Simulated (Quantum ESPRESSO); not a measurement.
# GaAs (F-43m): a volume series of phonon spectra, part 3 of 7

Aim: how the vibrations of GaAs shift with volume, and the expansion that follows.

Measurements to reproduce:
- volume expansion coefficient 16.2 1e-6/K, heat capacity C_P per formula unit 46.8 J/mol/K and bulk modulus 74.8 GPa near room temperature (given in “High-Throughput Prediction of Finite-Temperature Properties using the Quasi-Harmonic Approximation”, 2016, arXiv:1603.06924)

Quantum ESPRESSO 7.5; DFT LDA, scalar-relativistic, plane waves, GBRV ultrasoft pseudopotentials.

So far. Step 2 (A first coarse run): The start is under -2 GPa at this level and looks like an insulator or semiconductor on this mesh. Step 3 (Relaxation): After the last step pw.x solved the final cell once more on a basis chosen for it, which moves the energy without moving the atoms.

### 4. Self-consistent run

A tight ground state at this cell gives the energy of this member; its pressure is the stress at this cutoff, which can carry an offset from the finite basis.

Input file scf.in:

```
&CONTROL
  calculation = 'scf'
  prefix      = 'x'
  outdir      = './tmp'
  pseudo_dir  = './pseudo'
  tprnfor     = .true.
  tstress     = .true.
/
&SYSTEM
  ibrav       = 0
  nat         = 2
  ntyp        = 2
  ecutwfc     = 34.0
  ecutrho     = 204.0
  occupations = 'smearing'
  smearing    = 'gaussian'
  degauss     = 0.002
/
&ELECTRONS
  conv_thr         = 1.0d-12
  mixing_beta      = 0.7
  electron_maxstep = 100
/
ATOMIC_SPECIES
 Ga     69.7230  Ga.upf
 As     74.9216  As.upf
CELL_PARAMETERS angstrom
     0.000000000    2.806079878    2.806079878
     2.806079878    0.000000000    2.806079878
     2.806079878    2.806079878    0.000000000
ATOMIC_POSITIONS crystal
 Ga     0.000000000   0.000000000   0.000000000
 As     0.250000000   0.250000000   0.250000000
K_POINTS automatic
 12 12 12 0 0 0
```

Command:

```sh
$ OMP_NUM_THREADS=1 mpirun -n 4 pw.x -nk 4 -in scf.in > scf.out
```

The program printed:

```text
[banner, memory and clock lines left out]
Program PWSCF v.7.5

     Message from routine setup:
     using ibrav=0 with symmetry is DISCOURAGED, use correct ibrav instead

     G-vector sticks info

     bravais-lattice index     =            0
     lattice parameter (alat)  =       7.4992  a.u.
     unit-cell volume          =     298.2131 (a.u.)^3
     number of atoms/cell      =            2
     number of atomic types    =            2
     number of electrons       =        24.00
     number of Kohn-Sham states=           16
     kinetic-energy cutoff     =      34.0000  Ry
     charge density cutoff     =     204.0000  Ry
     scf convergence threshold =      1.0E-12
     mixing beta               =       0.7000
     number of iterations used =            8  plain     mixing
     Exchange-correlation= SLA  PZ   NOGX NOGC
                           (   1   1   0   0   0   0   0)

     celldm(1)=   7.499182  celldm(2)=   0.000000  celldm(3)=   0.000000
     celldm(4)=   0.000000  celldm(5)=   0.000000  celldm(6)=   0.000000

     crystal axes: (cart. coord. in units of alat)
               a(1) = (   0.000000   0.707107   0.707107 )
               a(2) = (   0.707107   0.000000   0.707107 )
               a(3) = (   0.707107   0.707107   0.000000 )

     reciprocal axes: (cart. coord. in units 2 pi/alat)
               b(1) = ( -0.707107  0.707107  0.707107 )
               b(2) = (  0.707107 -0.707107  0.707107 )
               b(3) = (  0.707107  0.707107 -0.707107 )

     PseudoPot. # 1 for Ga read from file:
     ./pseudo/Ga.upf
     Pseudo is Ultrasoft + core correction, Zval = 19.0
     Using radial grid of  871 points,  6 beta functions with:
                l(1) =   0
                l(2) =   0
                l(3) =   1
                l(4) =   1
                l(5) =   2
                l(6) =   2
     Q(r) pseudized with  8 coefficients,  rinner =    1.250   1.250   1.250
                                                       1.250   1.250

     PseudoPot. # 2 for As read from file:
     ./pseudo/As.upf
     Pseudo is Ultrasoft + core correction, Zval =  5.0
     Using radial grid of  875 points,  6 beta functions with:
                l(1) =   0
                l(2) =   0
                l(3) =   1
                l(4) =   1
                l(5) =   2
                l(6) =   2
     Q(r) pseudized with  8 coefficients,  rinner =    1.300   1.300   1.300
                                                       1.300   1.300

     atomic species   valence    mass     pseudopotential
     Ga               19.00    69.72300     Ga( 1.00)
     As                5.00    74.92160     As( 1.00)

     24 Sym. Ops. (no inversion) found

   Cartesian axes

     site n.     atom                  positions (alat units)
         1        Ga     tau(   1) = (   0.0000000   0.0000000   0.0000000  )
         2        As     tau(   2) = (   0.3535534   0.3535534   0.3535534  )

     number of k points=    72  Gaussian smearing, width (Ry)=  0.0020
                       cart. coord. in units 2pi/alat
        k(    1) = (   0.0000000   0.0000000   0.0000000), wk =   0.0011574
        k(    2) = (   0.0589256   0.0589256  -0.0589256), wk =   0.0092593
        k(    3) = (   0.1178511   0.1178511  -0.1178511), wk =   0.0092593
        k(    4) = (   0.1767767   0.1767767  -0.1767767), wk =   0.0092593
        k(    5) = (   0.2357023   0.2357023  -0.2357023), wk =   0.0092593
        k(    6) = (   0.2946278   0.2946278  -0.2946278), wk =   0.0092593
        k(    7) = (  -0.3535534  -0.3535534   0.3535534), wk =   0.0046296
        k(    8) = (   0.1178511   0.0000000  -0.0000000), wk =   0.0069444
        k(    9) = (   0.1767767   0.0589256  -0.0589256), wk =   0.0277778
        k(   10) = (   0.2357023   0.1178511  -0.1178511), wk =   0.0277778
        k(   11) = (   0.2946278   0.1767767  -0.1767767), wk =   0.0277778
        k(   12) = (   0.3535534   0.2357023  -0.2357023), wk =   0.0277778
        k(   13) = (  -0.2946278  -0.4124790   0.4124790), wk =   0.0277778
        k(   14) = (  -0.2357023  -0.3535534   0.3535534), wk =   0.0277778
        k(   15) = (  -0.1767767  -0.2946278   0.2946278), wk =   0.0277778
        k(   16) = (  -0.1178511  -0.2357023   0.2357023), wk =   0.0277778
[...]
k(   65) = (  -0.2357023  -0.4714045   0.7071068), wk =   0.0277778
        k(   66) = (  -0.1767767  -0.4124790   0.6481812), wk =   0.0555556
        k(   67) = (  -0.1178511  -0.3535534   0.5892557), wk =   0.0277778
        k(   68) = (  -0.1178511  -0.4714045   0.7071068), wk =   0.0277778
        k(   69) = (  -0.0589256  -0.4124790   0.6481812), wk =   0.0555556
        k(   70) = (   0.0000000  -0.3535534   0.5892557), wk =   0.0277778
        k(   71) = (  -0.7071068   0.2357023   0.0000000), wk =   0.0138889
        k(   72) = (  -0.7071068   0.3535534   0.0000000), wk =   0.0069444

     Dense  grid:    14649 G-vectors     FFT dimensions: (  36,  36,  36)

     Smooth grid:     7943 G-vectors     FFT dimensions: (  27,  27,  27)

     Initial potential from superposition of free atoms

     starting charge      22.9998, renormalised to      24.0000
     Starting wfcs are   16 randomized atomic wfcs

     per-process dynamical memory:    26.2 Mb

     Self-consistent Calculation

     iteration #  1     ecut=    34.00 Ry     beta= 0.70
     Davidson diagonalization with overlap
     ethr =  1.00E-02,  avg # of iterations =  4.1

     total energy              =    -450.31131563 Ry
     estimated scf accuracy    <       6.83168068 Ry

     iteration #  2     ecut=    34.00 Ry     beta= 0.70
     Davidson diagonalization with overlap
     ethr =  1.00E-02,  avg # of iterations =  3.0

     total energy              =    -454.05493532 Ry
     estimated scf accuracy    <       6.89099675 Ry

     iteration #  3     ecut=    34.00 Ry     beta= 0.70
     Davidson diagonalization with overlap
     ethr =  1.00E-02,  avg # of iterations =  2.0

     total energy              =    -454.85647355 Ry
     estimated scf accuracy    <       0.43512160 Ry

     iteration #  4     ecut=    34.00 Ry     beta= 0.70
     Davidson diagonalization with overlap
     ethr =  1.81E-03,  avg # of iterations =  1.0

     total energy              =    -454.79887063 Ry
     estimated scf accuracy    <       0.14260372 Ry

     iteration #  5     ecut=    34.00 Ry     beta= 0.70
     Davidson diagonalization with overlap
     ethr =  5.94E-04,  avg # of iterations =  2.0

     total energy              =    -454.82248808 Ry
     estimated scf accuracy    <       0.00274384 Ry

[...]
-5.6944   7.2580   7.2580   7.2580   7.7124  10.9468  10.9468  10.9468

          k = 0.0589 0.0589-0.0589 (   968 PWs)   bands (ev):

   -86.7091 -86.7091 -86.7091  -7.6179  -7.6089  -7.6089  -7.5248  -7.5248
    -5.6095   5.9974   7.1392   7.1392   8.5810  11.0993  11.1219  11.1219

          k = 0.1179 0.1179-0.1179 (   989 PWs)   bands (ev):

   -86.7091 -86.7091 -86.7091  -7.6364  -7.6042  -7.6042  -7.5248  -7.5248
    -5.3624   4.4667   6.8615   6.8615   8.8336  11.5111  11.5111  11.9042

          k = 0.1768 0.1768-0.1768 (   989 PWs)   bands (ev):

   -86.7091 -86.7091 -86.7089  -7.6593  -7.5984  -7.5984  -7.5243  -7.5243
    -4.9769   3.0072   6.5542   6.5542   8.6299  11.8333  11.8333  13.1863

          k = 0.2357 0.2357-0.2357 (   996 PWs)   bands (ev):

   -86.7090 -86.7090 -86.7089  -7.6802  -7.5935  -7.5935  -7.5228  -7.5228
    -4.5042   1.7353   6.2989   6.2989   8.3850  11.9265  11.9265  14.4640

          k = 0.2946 0.2946-0.2946 (  1005 PWs)   bands (ev):

   -86.7090 -86.7090 -86.7089  -7.6945  -7.5905  -7.5905  -7.5211  -7.5211
    -4.0583   0.7990   6.1348   6.1348   8.2190  11.8860  11.8860  14.8936

          k =-0.3536-0.3536 0.3536 (  1008 PWs)   bands (ev):

   -86.7090 -86.7090 -86.7088  -7.6995  -7.5896  -7.5896  -7.5203  -7.5203
    -3.8577   0.4333   6.0786   6.0786   8.1617  11.8556  11.8556  14.8766

          k = 0.1179 0.0000-0.0000 (   970 PWs)   bands (ev):

   -86.7091 -86.7091 -86.7091  -7.6220  -7.6072  -7.6072  -7.5261  -7.5237
    -5.5812   5.9482   6.9092   6.9092   8.9900  10.5668  11.4322  11.4322

          k = 0.1768 0.0589-0.0589 (   982 PWs)   bands (ev):

[...]
k = 0.2357 0.1179-0.1179 (   991 PWs)   bands (ev):

[...]
k = 0.2946 0.1768-0.1768 (   992 PWs)   bands (ev):

[...]
k = 0.3536 0.2357-0.2357 (  1003 PWs)   bands (ev):

[...]
k =-0.2946-0.4125 0.4125 (   997 PWs)   bands (ev):

[...]
k =-0.2357-0.3536 0.3536 (  1000 PWs)   bands (ev):

[...]
k =-0.1768-0.2946 0.2946 (   998 PWs)   bands (ev):

[...]
k =-0.1179-0.2357 0.2357 (   983 PWs)   bands (ev):

[...]
k =-0.0589-0.1768 0.1768 (   982 PWs)   bands (ev):

[...]
k =-0.0000-0.1179 0.1179 (   975 PWs)   bands (ev):

[...]
k = 0.2357 0.0000-0.0000 (   978 PWs)   bands (ev):

[...]
k = 0.2946 0.0589-0.0589 (   989 PWs)   bands (ev):

[...]
k = 0.3536 0.1179-0.1179 (   992 PWs)   bands (ev):

[...]
k = 0.4125 0.1768-0.1768 (  1001 PWs)   bands (ev):

[...]
k =-0.2357-0.4714 0.4714 (  1000 PWs)   bands (ev):

[...]
k =-0.1768-0.4125 0.4125 (  1000 PWs)   bands (ev):

[...]
k =-0.1179-0.3536 0.3536 (  1002 PWs)   bands (ev):

[...]
k =-0.0589-0.2946 0.2946 (   997 PWs)   bands (ev):

[...]
k = 0.0000-0.2357 0.2357 (   991 PWs)   bands (ev):

[...]
k = 0.3536 0.0000 0.0000 (   998 PWs)   bands (ev):

[...]
k = 0.4125 0.0589-0.0589 (  1006 PWs)   bands (ev):

[...]
k = 0.4714 0.1179-0.1179 (  1006 PWs)   bands (ev):

[...]
k =-0.1768-0.5303 0.5303 (  1008 PWs)   bands (ev):

[...]
k =-0.1179-0.4714 0.4714 (   987 PWs)   bands (ev):

[...]
k =-0.0589-0.4125 0.4125 (   999 PWs)   bands (ev):

[...]
k = 0.0000-0.3536 0.3536 (  1003 PWs)   bands (ev):

[...]
k = 0.4714 0.0000-0.0000 (  1018 PWs)   bands (ev):

[...]
k = 0.5303 0.0589-0.0589 (  1002 PWs)   bands (ev):

[...]
k =-0.1179-0.5893 0.5893 (  1004 PWs)   bands (ev):

[...]
k =-0.0589-0.5303 0.5303 (  1001 PWs)   bands (ev):

[...]
k = 0.5893 0.0000-0.0000 (  1006 PWs)   bands (ev):

[...]
k = 0.0000-0.5893 0.5893 (   997 PWs)   bands (ev):

[...]
k =-0.7071 0.0000 0.0000 (   982 PWs)   bands (ev):

[...]
k = 0.2357 0.1179 0.0000 (   989 PWs)   bands (ev):

[...]
k = 0.2946 0.1768-0.0589 (   991 PWs)   bands (ev):

[...]
k = 0.3536 0.2357-0.1179 (   996 PWs)   bands (ev):

[...]
k = 0.3536 0.1179 0.0000 (   993 PWs)   bands (ev):

[...]
k = 0.4125 0.1768-0.0589 (  1000 PWs)   bands (ev):

[...]
k = 0.0000-0.2357 0.3536 (   995 PWs)   bands (ev):

[...]
k = 0.4714 0.1179-0.0000 (  1008 PWs)   bands (ev):

[...]
k =-0.1179-0.5893 0.7071 (  1000 PWs)   bands (ev):

[...]
k =-0.0589-0.5303 0.6482 (   999 PWs)   bands (ev):

[...]
k =-0.0000-0.4714 0.5893 (   999 PWs)   bands (ev):

[...]
k =-0.7071 0.1179-0.0000 (   994 PWs)   bands (ev):

[...]
k =-0.2357-0.4714 0.7071 (  1013 PWs)   bands (ev):

[...]
k =-0.1768-0.4125 0.6482 (  1002 PWs)   bands (ev):

[...]
k =-0.1179-0.3536 0.5893 (   996 PWs)   bands (ev):

[...]
k =-0.1179-0.4714 0.7071 (  1010 PWs)   bands (ev):

[...]
k =-0.0589-0.4125 0.6482 (  1004 PWs)   bands (ev):

   -86.7089 -86.7089 -86.7089  -7.7183  -7.5767  -7.5634  -7.5374  -7.5192
    -3.1057   0.5038   3.4435   4.2014  10.7704  11.9522  12.9362  14.3373

          k = 0.0000-0.3536 0.5893 (  1005 PWs)   bands (ev):

   -86.7090 -86.7089 -86.7089  -7.7157  -7.5789  -7.5651  -7.5353  -7.5206
    -3.1762   0.5827   3.3286   4.4106  10.9976  12.3109  12.5738  14.2278

          k =-0.7071 0.2357 0.0000 (   996 PWs)   bands (ev):

   -86.7089 -86.7089 -86.7089  -7.7227  -7.5717  -7.5616  -7.5412  -7.5167
    -3.0415   0.4032   3.7904   3.9297  10.4333  10.6558  14.3750  14.6650

          k =-0.7071 0.3536 0.0000 (   992 PWs)   bands (ev):

   -86.7089 -86.7089 -86.7088  -7.7188  -7.5770  -7.5622  -7.5368  -7.5201
    -3.0252   0.4562   3.5917   3.7796  11.8968  11.9044  12.6419  13.2207

     the Fermi energy is     7.5519 ev

!    total energy              =    -454.82356779 Ry
     estimated scf accuracy    <          2.3E-13 Ry
     smearing contrib. (-TS)   =      -0.00000000 Ry
     internal energy E=F+TS    =    -454.82356779 Ry

     The total energy is F=E-TS. E is the sum of the following terms:
     one-electron contribution =    -404.99449030 Ry
     hartree contribution      =     210.31903591 Ry
     xc contribution           =     -78.90870172 Ry
     ewald contribution        =    -181.23941168 Ry

     convergence has been achieved in  14 iterations

     Forces acting on atoms (cartesian axes, Ry/au):

     atom    1 type  1   force =    -0.00000000    0.00000000    0.00000000
     atom    2 type  2   force =     0.00000000   -0.00000000   -0.00000000

     Total force =     0.000000     Total SCF correction =     0.000000

     Computing stress (Cartesian axis) and pressure

          total   stress  (Ry/bohr**3)                   (kbar)     P=       -0.39
  -0.00000263  -0.00000000  -0.00000000           -0.39       -0.00       -0.00
  -0.00000000  -0.00000263  -0.00000000           -0.00       -0.39       -0.00
  -0.00000000  -0.00000000  -0.00000263           -0.00       -0.00       -0.39

     XML data file, charge density, pseudopotentials, collected wavefunctions
```

It took 7.9 s on 4 MPI ranks of Arm Neoverse V2, shared host; 31 s of CPU time.

Numbers from this step:

| Quantity | Value |
| --- | --- |
| pressure | -0.039 GPa |

On a basis chosen for the relaxed cell the pressure is -0.039 GPa, small enough for phonons.

(Part 3 of 7 ends here.)

[Logs are printed without paths, hosts, clocks, repeated set-up lines and the standing remarks that a program may print on its own settings, such as how far it seeks lower states.]

[Hosts, paths, dates, database ids (printed as entryN), source tags and the programs' standing remarks are cut or masked in the printed files.]

[A step with changed settings may run another functional than the one named; its input shows which.]

[Of the runs on displaced cells, only some may be shown.]
